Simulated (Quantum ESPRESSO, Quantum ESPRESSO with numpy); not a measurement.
# AgCl (Chlorargyrite): electron mobility, acoustic against temperature, fitted and tested on a withheld row

The database entry behind the starting cell differs from later determinations by our own check (an axis about 1.4 % short against later determinations), so it need not match the best structure at ambient conditions.

System: AgCl (Chlorargyrite), 1 Ag and 1 Cl in the cell, space group Fm-3m. Cell as run: a = 3.868, b = 3.868, c = 3.868 Å, angles 60.0, 60.0, 60.0°, 2 atoms. From the study “What limits the mobility in AgCl (Chlorargyrite)”.

Method: DFT LDA, scalar-relativistic, plane waves, PseudoDojo norm-conserving pseudopotentials (Quantum ESPRESSO 7.5). Settings shared by all rows: cutoff 86 Ry, fixed occupations. The relaxation-time mobilities include in-scattering, computed again from the inputs after a first pass without it. The continuum model cannot tell whether a carrier traps itself on a few atoms, as holes do in many halides and oxides. Two models stand side by side: the polaron model dresses the carrier and counts polar modes alone, while the relaxation-time model keeps the bare mass and adds acoustic and impurity scattering, so their mobilities need not agree. Hellwarth's formula also reads low where kT is well under the phonon energy, by about 3kT/2ħω. These are closed-form models on parabolic, isotropic bands, good for trends.

Models at n = N_ionised = 1e16 cm^-3; no intervalley or optical deformation scattering.

The table, with one value held back:

| temperature (K) | electron mobility, acoustic (cm²/Vs) |
| --- | --- |
| 100 | 51400 |
| 150 | 28000 |
| 200 | 18200 |
| 300 | ? |
| 400 | 6440 |
| 500 | 4610 |
| 700 | 2780 |

Fit the rows given and predict the electron mobility, acoustic at temperature = 300 K.

**Law.** Phonon-limited mobilities often follow a power of the temperature over a limited range, a straight line of ln μ against ln T. Only rows from 200 K up are used. In symbols, ln μ = c0 + c1 ln T, with electron mobility, acoustic in cm²/Vs.

**Fit.** Least squares on 4 rows: the means are 6.01388 for ln T and 8.73643 for ln μ; the sums about the means are Sxx = 0.841449 and Sxy = -1.26184. So c1 = Sxy/Sxx = -1.4996 and c0 = 8.73643 − c1 × 6.01388 = 17.755.

| temperature (K) | ln T | ln μ | computed | fit | computed − fit |
| --- | --- | --- | --- | --- | --- |
| 200 | 5.2983 | 9.8092 | 18200 | 18209.0 | -9.0 |
| 400 | 5.9915 | 8.7703 | 6440 | 6439.1 | 0.9 |
| 500 | 6.2146 | 8.4360 | 4610 | 4608.2 | 1.8 |
| 700 | 6.5511 | 7.9302 | 2780 | 2782.1 | -2.1 |

The exponent is c1 = -1.5, so μ goes as T^-1.5 over this range. This recovers the T^(−3/2) law that the deformation-potential formula has built in.

**Prediction.** At temperature = 300 K, ln T = 5.7038, the fit gives ln μ = 9.2016, so the law predicts 9912.8 cm²/Vs. The computed value is 9920 cm²/Vs, 7.2 above the prediction (0.1 % of it). The row lies between fitted rows, so this is an interpolation.

Wall times in the study that this comes from, which may hold more runs than are used here (LDA, AgCl, 2 atoms, cutoff 86 Ry), on shared hosts:

| program | run | k-mesh | dense mesh | hardware | runs | wall time |
| --- | --- | --- | --- | --- | --- | --- |
| Quantum ESPRESSO's pw.x | SCF | 6×6×6 | – | 8 MPI ranks of Arm Neoverse V2 | 1 | 2.5 s |
| Quantum ESPRESSO's pw.x | SCF | 8×8×8 | – | 8 MPI ranks of Arm Neoverse V2 | 7 | 5 to 9.7 s each |
| Quantum ESPRESSO's pw.x | states at fixed density | 20×20×20 | 20×20×20 | 8 MPI ranks of Arm Neoverse V2 | 1 | 21 s |
| Quantum ESPRESSO's pw.x | bands at fixed density | – | – | 8 MPI ranks of Arm Neoverse V2 | 7 | 1.4 to 10 s each |
| Quantum ESPRESSO's ph.x | phonons by linear response | 8×8×8 | – | 8 MPI ranks of Arm Neoverse V2 | 1 | 1.9 min |
| Quantum ESPRESSO's dynmat.x | zone-centre modes, IR and Raman | 8×8×8 | – | 1 thread of Arm Neoverse V2 | 2 | 0.51 to 0.52 s each |

Each time is that of one step. Some steps read the files of earlier runs, which need not all be listed here.

[Hosts, paths, dates, database ids (printed as entryN), source tags and the programs' standing remarks are cut or masked in the printed files.]
